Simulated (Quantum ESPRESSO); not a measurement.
# E(M) of CePb3

Aim: the energy of CePb3 as a function of the total spin moment of its primitive cell.

Calculated with Quantum ESPRESSO 7.5; PBE; plane waves with SSSP 1.3 efficiency PBE potentials, no spin-orbit coupling.

Report form: the programs' logs are mostly left out.

The database entry behind the starting cell is an old determination (1935), so it need not match the best structure at ambient conditions.

### Step 1. Set-up

The structure is cubic, space group Pm-3m (No. 221). Conventional cell: a = 4.864 Å, b = 4.864 Å, c = 4.864 Å, α = 90.00°, β = 90.00°, γ = 90.00°. Ce has 12 Pb at 3.44 Å nearest. Nearest to Pb lie 4 Ce at 3.44 Å and 8 Pb at 3.44 Å. Farther neighbours are not listed.

Coordinates:

```
Ce Pb
1.0
     4.86400    0.00000    0.00000
     0.00000    4.86400    0.00000
     0.00000    0.00000    4.86400
Ce Pb
1 3
Direct
  0.00000 0.00000 0.00000
  0.00000 0.50000 0.50000
  0.50000 0.00000 0.50000
  0.50000 0.50000 0.00000
```

The cell comes from the Crystallography Open Database.

### Step 2. The free run

ASE passes magmoms on as starting_magnetization. pw.x reads values of 1 or more as Bohr magnetons; where all are smaller, it reads them as fractions of the valence charge.

Input file pw.py:

```python
from ase import Atoms
from ase.calculators.espresso import Espresso, EspressoProfile

atoms = Atoms(['Ce', 'Pb', 'Pb', 'Pb'],
    cell=[[4.864, 0.0, 0.0],
         [0.0, 4.864, 0.0],
         [0.0, 0.0, 4.864]],
    scaled_positions=[[0.0, 0.0, 0.0],
         [0.0, 0.5, 0.5],
         [0.5, 0.0, 0.5],
         [0.5, 0.5, 0.0]],
    pbc=True,
    magmoms=[1.0, 0.0, 0.0, 0.0])
input_data = {
    'control': {'calculation': 'scf', 'prefix': 'pwscf', 'outdir': './tmp', 'disk_io': 'nowf'},
    'system': {'ecutwfc': 50.0, 'ecutrho': 300.0, 'nbnd': 37, 'occupations': 'smearing', 'smearing': 'fd', 'degauss': 0.00734986, 'nspin': 2},
    'electrons': {'conv_thr': 8e-09, 'electron_maxstep': 150, 'mixing_beta': 0.3},
}
atoms.calc = Espresso(
    profile=EspressoProfile(command='mpirun -n 2 pw.x -nk 2', pseudo_dir='pseudo'),
    pseudopotentials={'Pb': 'Pb.pbe-dn-kjpaw_psl.0.2.2.UPF', 'Ce': 'Ce.paw.z_12.atompaw.wentzcovitch.v1.2.upf'},
    input_data=input_data,
    kpts=(4, 4, 4),
    koffset=(0, 0, 0))
atoms.get_potential_energy()
energy = atoms.calc.results['free_energy']
print(f'free energy: {energy:.6f} eV')
print('site moments (muB):', atoms.get_magnetic_moments().round(3))
```

Launch:

```bash
$ OMP_NUM_THREADS=1 python3 pw.py > pw.log
```

Run time: 3 min. Hardware: 2 MPI ranks of Arm Neoverse V2, shared host; peak memory 0.92 GiB; 5.9 min of CPU time.

Spin moment in the atom's sphere by atom:

```csv
atom,spin moment in the atom's sphere (μB)
Ce1,0.801
Pb2,0.021
Pb3,0.021
Pb4,0.021
```

Numbers from this step:

| Property | Result |
| --- | --- |
| smearing term TS | 0.2153 eV |
| magnetization | 0.948 μB |
| absolute magnetization | 0.952 μB |
| final state | ferromagnetic |

### Step 3. Moment fixed at 0 μB

The two spin channels are filled to separate Fermi energies, so that the total moment meets the target. Half of the up one less the down one is the slope dE/dM.

pw.py, as its differences from that of step 2:

```diff
@@ -12,6 +12,6 @@
     pbc=True,
-    magmoms=[1.0, 0.0, 0.0, 0.0])
+    magmoms=[0.05, 0.0, 0.0, 0.0])
 input_data = {
     'control': {'calculation': 'scf', 'prefix': 'pwscf', 'outdir': './tmp', 'disk_io': 'nowf'},
-    'system': {'ecutwfc': 50.0, 'ecutrho': 300.0, 'nbnd': 37, 'occupations': 'smearing', 'smearing': 'fd', 'degauss': 0.00734986, 'nspin': 2},
+    'system': {'ecutwfc': 50.0, 'ecutrho': 300.0, 'nbnd': 37, 'occupations': 'smearing', 'smearing': 'fd', 'degauss': 0.00734986, 'nspin': 2, 'tot_magnetization': 0.0},
     'electrons': {'conv_thr': 8e-09, 'electron_maxstep': 150, 'mixing_beta': 0.3},
```

Input file espresso.pwi:

```
&CONTROL
   calculation      = 'scf'
   outdir           = './tmp'
   prefix           = 'pwscf'
   disk_io          = 'nowf'
   pseudo_dir       = 'pseudo'
/
&SYSTEM
   nbnd             = 37
   tot_magnetization = 0.0
   ecutwfc          = 50.0
   ecutrho          = 300.0
   occupations      = 'smearing'
   degauss          = 0.00734986
   smearing         = 'fd'
   nspin            = 2
   starting_magnetization(1) = 0.05
   starting_magnetization(2) = 0.0
   ntyp             = 2
   nat              = 4
   ibrav            = 0
/
&ELECTRONS
   electron_maxstep = 150
   conv_thr         = 8e-09
   mixing_beta      = 0.3
/
&IONS
/
&CELL
/
&FCP
/
&RISM
/
ATOMIC_SPECIES
Ce  140.116 Ce.paw.z_12.atompaw.wentzcovitch.v1.2.upf
Pb  207.2 Pb.pbe-dn-kjpaw_psl.0.2.2.UPF

K_POINTS automatic
4 4 4  0 0 0

CELL_PARAMETERS angstrom
4.86400000000000 0.00000000000000 0.00000000000000
0.00000000000000 4.86400000000000 0.00000000000000
0.00000000000000 0.00000000000000 4.86400000000000

ATOMIC_POSITIONS angstrom
Ce  0.0000000000 0.0000000000 0.0000000000  
Pb  0.0000000000 2.4320000000 2.4320000000  
Pb  2.4320000000 0.0000000000 2.4320000000  
Pb  2.4320000000 2.4320000000 0.0000000000
```

Launch:

```bash
$ OMP_NUM_THREADS=1 python3 pw.py > pw.log
```

Elapsed: 4.4 min, on 2 MPI ranks; peak memory 0.92 GiB.

Numbers from this step:

| Property | Result |
| --- | --- |
| magnetization | 0 μB |
| absolute magnetization | 0 μB |
| half the difference of the two Fermi energies | 0 meV |
| largest moment | 0 μB |

### Step 4. Moment fixed at 0.258 μB

pw.py, as its differences from that of step 3:

```diff
@@ -12,6 +12,6 @@
     pbc=True,
-    magmoms=[0.05, 0.0, 0.0, 0.0])
+    magmoms=[0.258, 0.0, 0.0, 0.0])
 input_data = {
     'control': {'calculation': 'scf', 'prefix': 'pwscf', 'outdir': './tmp', 'disk_io': 'nowf'},
-    'system': {'ecutwfc': 50.0, 'ecutrho': 300.0, 'nbnd': 37, 'occupations': 'smearing', 'smearing': 'fd', 'degauss': 0.00734986, 'nspin': 2, 'tot_magnetization': 0.0},
+    'system': {'ecutwfc': 50.0, 'ecutrho': 300.0, 'nbnd': 37, 'occupations': 'smearing', 'smearing': 'fd', 'degauss': 0.00734986, 'nspin': 2, 'tot_magnetization': 0.258},
     'electrons': {'conv_thr': 8e-09, 'electron_maxstep': 150, 'mixing_beta': 0.3},
```

Launch:

```bash
$ OMP_NUM_THREADS=1 python3 pw.py > pw.log
```

Run time: 3.3 min. Hardware: 2 MPI ranks; peak memory 0.93 GiB; 6.5 min of CPU time.

Spin moment in the atom's sphere by atom:

```csv
atom,spin moment in the atom's sphere (μB)
Ce1,0.273
Pb2,-0.005
Pb3,-0.005
Pb4,-0.005
```

Numbers from this step:

```
magnetization                                 : 0.258 μB
absolute magnetization                        : 0.305 μB
half the difference of the two Fermi energies : -19.9 meV
```

### Step 5. Moment fixed at 0.516 μB

pw.py, as its differences from that of step 4:

```diff
@@ -12,6 +12,6 @@
     pbc=True,
-    magmoms=[0.258, 0.0, 0.0, 0.0])
+    magmoms=[0.516, 0.0, 0.0, 0.0])
 input_data = {
     'control': {'calculation': 'scf', 'prefix': 'pwscf', 'outdir': './tmp', 'disk_io': 'nowf'},
-    'system': {'ecutwfc': 50.0, 'ecutrho': 300.0, 'nbnd': 37, 'occupations': 'smearing', 'smearing': 'fd', 'degauss': 0.00734986, 'nspin': 2, 'tot_magnetization': 0.258},
+    'system': {'ecutwfc': 50.0, 'ecutrho': 300.0, 'nbnd': 37, 'occupations': 'smearing', 'smearing': 'fd', 'degauss': 0.00734986, 'nspin': 2, 'tot_magnetization': 0.516},
     'electrons': {'conv_thr': 8e-09, 'electron_maxstep': 150, 'mixing_beta': 0.3},
```

Launch:

```bash
$ OMP_NUM_THREADS=1 python3 pw.py > pw.log
```

Wall time 2.8 min (2 MPI ranks); peak memory 0.93 GiB.

Read from the output:

| Property | Result |
| --- | --- |
| magnetization | 0.516 μB |
| absolute magnetization | 0.556 μB |
| half the difference of the two Fermi energies | -26.4 meV |
| largest moment | 0.5083 μB |

### Step 6. What a mistake does

One input was spoiled on purpose, to see how the program answers.

Input file pw.in:

```
&CONTROL
  calculation = 'scf'
  prefix = 'pwscf'
  outdir = './tmp'
  pseudo_dir = './pseudo'
  disk_io = 'nowf'
/
&SYSTEM
  ibrav = 0
  nat = 4
  ntyp = 2
  ecutwfc = 50
  ecutrho = 300
  nbnd = 37
  occupations = 'smearing'
  smearing = 'fd'
  degauss = 0.00734986
  nspin = 2
  noncolin = .true.
  starting_magnetization(1) = 0.0833
  starting_magnetization(2) = 0
/
&ELECTRONS
  conv_thr = 8d-09
  electron_maxstep = 75
  mixing_beta = 0.3
/
ATOMIC_SPECIES
Ce    140.1160 Ce.paw.z_12.atompaw.wentzcovitch.v1.2.upf
Pb    207.2000 Pb.pbe-dn-kjpaw_psl.0.2.2.UPF
CELL_PARAMETERS angstrom
   4.8640000000    0.0000000000    0.0000000000
   0.0000000000    4.8640000000    0.0000000000
   0.0000000000    0.0000000000    4.8640000000
ATOMIC_POSITIONS crystal
Ce      0.0000000000    0.0000000000    0.0000000000
Pb      0.0000000000    0.5000000000    0.5000000000
Pb      0.5000000000    0.0000000000    0.5000000000
Pb      0.5000000000    0.5000000000    0.0000000000
K_POINTS automatic
4 4 4 0 0 0
```

Launch:

```bash
$ OMP_NUM_THREADS=1 mpirun -n 2 pw.x -nk 2 -in pw.in > pw.out
```

The job ended after 0.5 s (2 MPI ranks; peak memory 0.05 GiB).

The program refused the input before any cycle.

The program's message: “iosys (1): noncolin .and. nspin==2 are conflicting flags”

The fault put into the input: nspin and noncolin together.

### Step 7. The curve

The runs not shown differ in the target, the start and the number of states alone. The point at 0.95 μB is the free run, entered with slope zero.

Table of energy over the lowest by total spin moment:

```csv
total spin moment (μB a cell),energy over the lowest (meV a cell)
0.000,16.4
0.258,13.7
0.516,7.37
0.774,1.51
0.948,0
1.032,0.425
1.290,8.40
1.548,30.6
```

The dE/dM by total spin moment:

```csv
total spin moment (μB a cell),dE/dM (meV/μB)
0.000,-0.0458
0.258,-19.9
0.516,-26.4
0.774,-16.1
0.948,0
1.032,10.4
1.290,54.7
1.548,122
```

Table of largest site moment by total spin moment:

```csv
total spin moment (μB a cell),largest site moment (μB)
0.000,4.6e-5
0.258,0.273
0.516,0.508
0.774,0.697
0.948,0.801
1.032,0.847
1.290,0.966
1.548,1.06
```

### Step 8. Results

```yaml
moment_of_the_free_run: 0.95 μB a cell
energy_at_zero_total_moment: 16.4 meV a cell over the lowest
delta_e_delta_m2_from_the_lowest_point_to_1p29_and_to_0p77_mu_b: 72 and 50 meV/μB²
```

At zero total moment the site moments vanish, so the 16 meV a cell is the energy of forming them. The points show one minimum alone. The cell holds one seeded atom, so opposed orders, which may lie lower, cannot form in it. Open 4f shells have many stationary orbital fillings, so the state need not be the lowest, and spin-only moments miss the orbital part. Without a U the 4f states are treated as itinerant, which they seldom are. Energies are free energies at an electronic temperature of 1160 K, which lowers moments and differences where the moments are itinerant.

[Logs and program files are shortened in this print: banners, set-up blocks, solver, clock and traceback lines can be left out without a mark of their own.]

[Logs are printed without paths, hosts, clocks, repeated set-up lines and the standing remarks that a program may print on its own settings, such as how far it seeks lower states.]

[Hosts, paths, dates, database ids (printed as entryN), source tags and the programs' standing remarks are cut or masked in the printed files.]

[Where a cell is said to come from a database of computed structures, the database is the Materials Project.]
